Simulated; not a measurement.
# Mo (Im-3m): phonon-mediated transition temperature

Wanted: λ, ω_log and Tc of Mo (Im-3m). The cell shown first is a relaxed one, from steps not shown here.

Program: an electronic-structure code. Level of theory: DFT PBE, scalar-relativistic, plane waves, PseudoDojo norm-conserving pseudopotentials, in the first sound run; inputs show where later runs differ. Results are calculated unless marked as measured.

**Measured values to reproduce.**

For Mo (from earlier experiments), “Localization of electronic states resulting from electronic topological transitions in the Mo1-xRex alloys: A photoemission study” (2020, arxiv:2005.12835) quotes earlier work: superconducting transition temperature (superconducting transition temperature, x = 0) 0.9 K.

This is a report of a sequence of runs, with most program output left out.

**1. The cell after earlier relaxation steps**

It takes space group Im-3m (No. 229, cubic). The conventional cell has a = 3.164 Å, b = 3.164 Å, c = 3.164 Å, α = 90.00°, β = 90.00°, γ = 90.00°. Nearest to Mo lie 8 Mo at 2.74 Å.

**2. Coupling and resistivity: PseudoDojo files**

The run that gives the couplings also evaluates McMillan's and Allen and Dynes's formulas and, where asked, the Eliashberg equations, over a range of μ*.

File input.yaml:

```yaml
crystal:
  lattice:
    - [-1.582144068, 1.582144068, 1.582144068]
    - [1.582144068, -1.582144068, 1.582144068]
    - [1.582144068, 1.582144068, -1.582144068]
  atoms:
    - { symbol: Mo, position: [0.0, 0.0, 0.0] }
kpoints:
  mp_grid: { grid: [9, 9, 9] }
hamiltonian:
  xc: pbe
  pseudopotentials: { kind: nc, accuracy: standard }
scf:
  occupations: { method: methfessel_paxton, width: 0.2 }
output:
  eigenvalues: true
phonons:
  method: dfpt
  qmesh: [3, 3, 3]
  temperatures: { t_max: 1000, t_step: 50 }
  qpath:
    path:
      - [[0.0, 0.0, 0.0], [0.5, -0.5, 0.5], [0.0, 0.0, 0.5], [0.0, 0.0, 0.0], [0.25, 0.25, 0.25], [0.5, -0.5, 0.5]]
      - [[0.25, 0.25, 0.25], [0.0, 0.0, 0.5]]
    npoints: 10
  electrical_resistivity:
    mesh: [16, 16, 16]
    temperatures: [20.0, 50.0, 80.0, 100.0, 150.0, 200.0, 273.0, 300.0, 400.0, 500.0, 600.0, 800.0]
  superconductivity: { mesh: [16, 16, 16], eliashberg_equations: false }
```

Command:

```bash
$ dft run input.yaml --threads 4 --pin off --max-ram 10240MiB --backend cpu --events-out ev --progress --plain --runs-dir out
```

Wall time 88 s (4 threads of Intel Xeon Platinum 8488C (Sapphire Rapids), shared host); peak memory 2.5 GiB; 5.4 min of CPU time.

This step gave:

```
volume per atom                                                                : 15.84 Å³
metallic on mesh                                                               : yes
gap on the k-mesh                                                              : 0 eV
zero point energy                                                              : 0.03437 eV/cell
share of imaginary modes in the plain interpolation between solved wavevectors : 0
highest frequency, solved or plainly interpolated                              : 253.1 cm⁻¹
Debye temperature (second moment)                                              : 352 K
resistivity at 300 K                                                           : 6.324 μΩ cm
coupling constant λ                                                            : 0.4535
density of states at the Fermi level                                           : 0.3078 states/eV a spin and cell
log mean phonon energy ħω_log                                                  : 21.69 meV
transport coupling constant λ_tr                                               : 0.4175, 0.4175, 0.4175 (xx, yy, zz)
Drude plasma energy                                                            : 8.371, 8.371, 8.371 eV (xx, yy, zz)
resistivity times mean free path                                               : 6.12, 6.12, 6.12 × 10⁻¹⁶ Ω m² (xx, yy, zz)
second-moment phonon energy ħω₂                                                : 22.93 meV
coupling λ by branch                                                           : 0.203, 0.137, 0.114 (branches by rank of frequency)
```

Transition temperatures:

```csv
μ*,McMillan Tc (K),Allen–Dynes Tc (K)
0.08,2.83,2.88
0.1,2.01,2.05
0.12,1.35,1.38
0.13,1.08,1.1
0.14,0.846,0.858
0.16,0.479,0.485
0.2,0.0987,0.0998
```

**3. Coupling and resistivity: finite displacements**

Finite displacements in a supercell are the other road to force constants and couplings; here with the base functional.

This step: DFT PBE, scalar-relativistic, plane waves, PAW.

Changes to input.yaml since step 2:

```diff
@@ -2,5 +2,5 @@
   lattice:
-    - [-1.582144068, 1.582144068, 1.582144068]
-    - [1.582144068, -1.582144068, 1.582144068]
-    - [1.582144068, 1.582144068, -1.582144068]
+    - [-1.5816411612, 1.5816411612, 1.5816411612]
+    - [1.5816411612, -1.5816411612, 1.5816411612]
+    - [1.5816411612, 1.5816411612, -1.5816411612]
   atoms:
@@ -11,3 +11,2 @@
   xc: pbe
-  pseudopotentials: { kind: nc, accuracy: standard }
 scf:
@@ -17,4 +16,4 @@
 phonons:
-  method: dfpt
-  qmesh: [3, 3, 3]
+  method: fd
+  supercell: [3, 3, 3]
   temperatures: { t_max: 1000, t_step: 50 }
```

Wall time 74 s (4 threads); peak memory 2.9 GiB.

This step gave:

| Property | Result |
| --- | --- |
| volume per atom | 15.83 Å³ |
| zero point energy | 0.03434 eV/cell |
| highest frequency, solved or plainly interpolated | 252.7 cm⁻¹ |
| Debye temperature (second moment) | 351 K |
| resistivity at 300 K | 6.339 μΩ cm |
| coupling constant λ | 0.4565 |
| density of states at the Fermi level | 0.3086 states/eV a spin and cell |
| log mean phonon energy ħω_log | 21.64 meV |
| transport coupling constant λ_tr | 0.4201, 0.4201, 0.4201 (xx, yy, zz) |
| Drude plasma energy | 8.396, 8.396, 8.396 eV (xx, yy, zz) |
| resistivity times mean free path | 6.093, 6.093, 6.093 × 10⁻¹⁶ Ω m² (xx, yy, zz) |
| second-moment phonon energy ħω₂ | 22.91 meV |
| coupling λ by branch | 0.205, 0.137, 0.114 (branches by rank of frequency) |

Transition temperatures:

| μ* | McMillan Tc (K) | Allen–Dynes Tc (K) |
| --- | --- | --- |
| 0.08 | 2.9 | 2.95 |
| 0.1 | 2.07 | 2.11 |
| 0.12 | 1.4 | 1.42 |
| 0.13 | 1.12 | 1.14 |
| 0.14 | 0.881 | 0.894 |
| 0.16 | 0.504 | 0.511 |
| 0.2 | 0.107 | 0.108 |

**4. Electron–phonon run: r2SCAN at its own relaxed cell**

The functional sets the lattice constant, the bands and the force constants.

This step: DFT r2SCAN, scalar-relativistic, plane waves, PAW.

Changes to input.yaml since step 3:

```diff
@@ -2,5 +2,5 @@
   lattice:
-    - [-1.5816411612, 1.5816411612, 1.5816411612]
-    - [1.5816411612, -1.5816411612, 1.5816411612]
-    - [1.5816411612, 1.5816411612, -1.5816411612]
+    - [-1.5767128207, 1.5767128207, 1.5767128207]
+    - [1.5767128207, -1.5767128207, 1.5767128207]
+    - [1.5767128207, 1.5767128207, -1.5767128207]
   atoms:
@@ -10,3 +10,3 @@
 hamiltonian:
-  xc: pbe
+  xc: r2scan
 scf:
@@ -16,4 +16,4 @@
 phonons:
-  method: fd
-  supercell: [3, 3, 3]
+  method: dfpt
+  qmesh: [3, 3, 3]
   temperatures: { t_max: 1000, t_step: 50 }
```

Wall time 96 s (4 threads); peak memory 3.7 GiB.

This step gave:

```
volume per atom                                   : 15.68 Å³
zero point energy                                 : 0.03497 eV/cell
highest frequency, solved or plainly interpolated : 256.1 cm⁻¹
Debye temperature (second moment)                 : 358 K
resistivity at 300 K                              : 5.891 μΩ cm
coupling constant λ                               : 0.4375
density of states at the Fermi level              : 0.2786 states/eV a spin and cell
log mean phonon energy ħω_log                     : 22.48 meV
transport coupling constant λ_tr                  : 0.4034, 0.4034, 0.4034 (xx, yy, zz)
Drude plasma energy                               : 8.515, 8.515, 8.515 eV (xx, yy, zz)
resistivity times mean free path                  : 6.276, 6.276, 6.276 × 10⁻¹⁶ Ω m² (xx, yy, zz)
second-moment phonon energy ħω₂                   : 23.83 meV
coupling λ by branch                              : 0.195, 0.131, 0.111 (branches by rank of frequency)
```

Transition temperatures:

```
  μ*  McMillan Tc (K)  Allen–Dynes Tc (K)
0.08             2.53                2.58
 0.1             1.76                1.79
0.12             1.14                1.16
0.13            0.896               0.909
0.14            0.684               0.694
0.16            0.366               0.371
 0.2           0.0622              0.0629
```

The Eliashberg function α²F has structure finer than the step of the table below, so its rows give means over 1 meV, whole bins alone (the curve runs from 0.133 to 33.8 meV). Peaks (meV: height): α²F 23.0: 0.519, 25.1: 0.450, 29.6: 0.401; α²F tr 23.0: 0.506, 25.1: 0.435, 29.6: 0.388.

Table of Eliashberg function α²F by phonon energy; means over each step:

| phonon energy (meV) | α²F | α²F tr |
| --- | --- | --- |
| 1 | 0 | 0 |
| 2 | 7.6e-5 | 0 |
| 3 | 5.1e-4 | 1.2e-4 |
| 4 | 0.00130 | 3.3e-4 |
| 5 | 0.00267 | 8.6e-4 |
| 6 | 0.00379 | 0.00168 |
| 7 | 0.00515 | 0.00305 |
| 8 | 0.00675 | 0.00476 |
| 9 | 0.00905 | 0.00721 |
| 10 | 0.0116 | 0.00995 |
| 11 | 0.0145 | 0.0129 |
| 12 | 0.0173 | 0.0156 |
| 13 | 0.0212 | 0.0191 |
| 14 | 0.0267 | 0.0234 |
| 15 | 0.0356 | 0.0301 |
| 16 | 0.0489 | 0.0396 |
| 17 | 0.0723 | 0.0570 |
| 18 | 0.108 | 0.0856 |
| 19 | 0.181 | 0.143 |
| 20 | 0.361 | 0.289 |
| 21 | 0.408 | 0.380 |
| 22 | 0.457 | 0.448 |
| 23 | 0.500 | 0.488 |
| 24 | 0.426 | 0.393 |
| 25 | 0.422 | 0.396 |
| 26 | 0.322 | 0.336 |
| 27 | 0.193 | 0.206 |
| 28 | 0.170 | 0.176 |
| 29 | 0.261 | 0.272 |
| 30 | 0.368 | 0.350 |
| 31 | 0.371 | 0.352 |
| 32 | 0.210 | 0.193 |
| 33 | 0.0531 | 0.0310 |

**5. Summary of results**

```yaml
meshes: q 3×3×3, k 9×9×9, scattering 16×16×16
coupling_constant_lambda: 0.438
log_mean_phonon_energy_omega_log: 22.5 meV
allen_dynes_tc_at_mu_star_0p1: 1.79 K
allen_dynes_tc_at_mu_star_0p13: 0.909 K
```

**Reading.** In the last run (r2SCAN, q 3×3×3, k 9×9×9, scattering 16×16×16), with λ = 0.44 and ħω_log = 22.5 meV, Tc at μ* = 0.13 is 0.90 K by McMillan's formula and 0.91 K by Allen and Dynes's. Allen and Dynes's formula meets the measured 0.9 K at μ* near 0.13. Raising μ* from 0.10 to 0.16 lowers the Allen–Dynes value from 1.8 to 0.37 K. By the run's own test λ is not converged in the fine mesh: it moves by 8 % between the two finest. The run's transport test calls it not converged in the mesh; ρ(300 K) moves by 14 % in the component that moves most. λ of these runs moves by 6 to 8 % between their two finest meshes, and Tc by more, so small gaps between the runs or to the measured value rank nothing. These meshes are coarse. Over the runs, λ takes the values 0.454, 0.457 and 0.438, in the order shown. μ* is a typed number, phonons are harmonic, and spin fluctuations are left out; at μ* = 0.13 McMillan's formula turns 1 % in λ into about 6.4 % in Tc.

Comparison with the measured values:

```
                                                   quantity  measured  Allen–Dynes, PBE, q 3×3×3, fine 16×16×16, PseudoDojo files  Allen–Dynes, PBE, q 3×3×3, fine 16×16×16, displacements  Allen–Dynes, r2SCAN, q 3×3×3, fine 16×16×16
superconducting transition temperature (μ* = 0.13) (kelvin)       0.9                                              1.10 (+22.2 %)                                           1.14 (+26.7 %)                                0.91 (+1.0 %)
```

Measured values from arxiv:2005.12835 (2020).

Verdict: For the superconducting transition temperature, of the levels listed nearest comes Allen–Dynes, r2SCAN, q 3×3×3, fine 16×16×16 (+1.0 %, good agreement) and farthest Allen–Dynes, PBE, q 3×3×3, fine 16×16×16, displacements (+26.7 %, a clear miss). Limits of convergence are named above.

[Logs are printed without paths, hosts, clocks, repeated set-up lines and the standing remarks that a program may print on its own settings, such as how far it seeks lower states.]

[Hosts, paths, dates, database ids (printed as entryN), source tags and the programs' standing remarks are cut or masked in the printed files.]
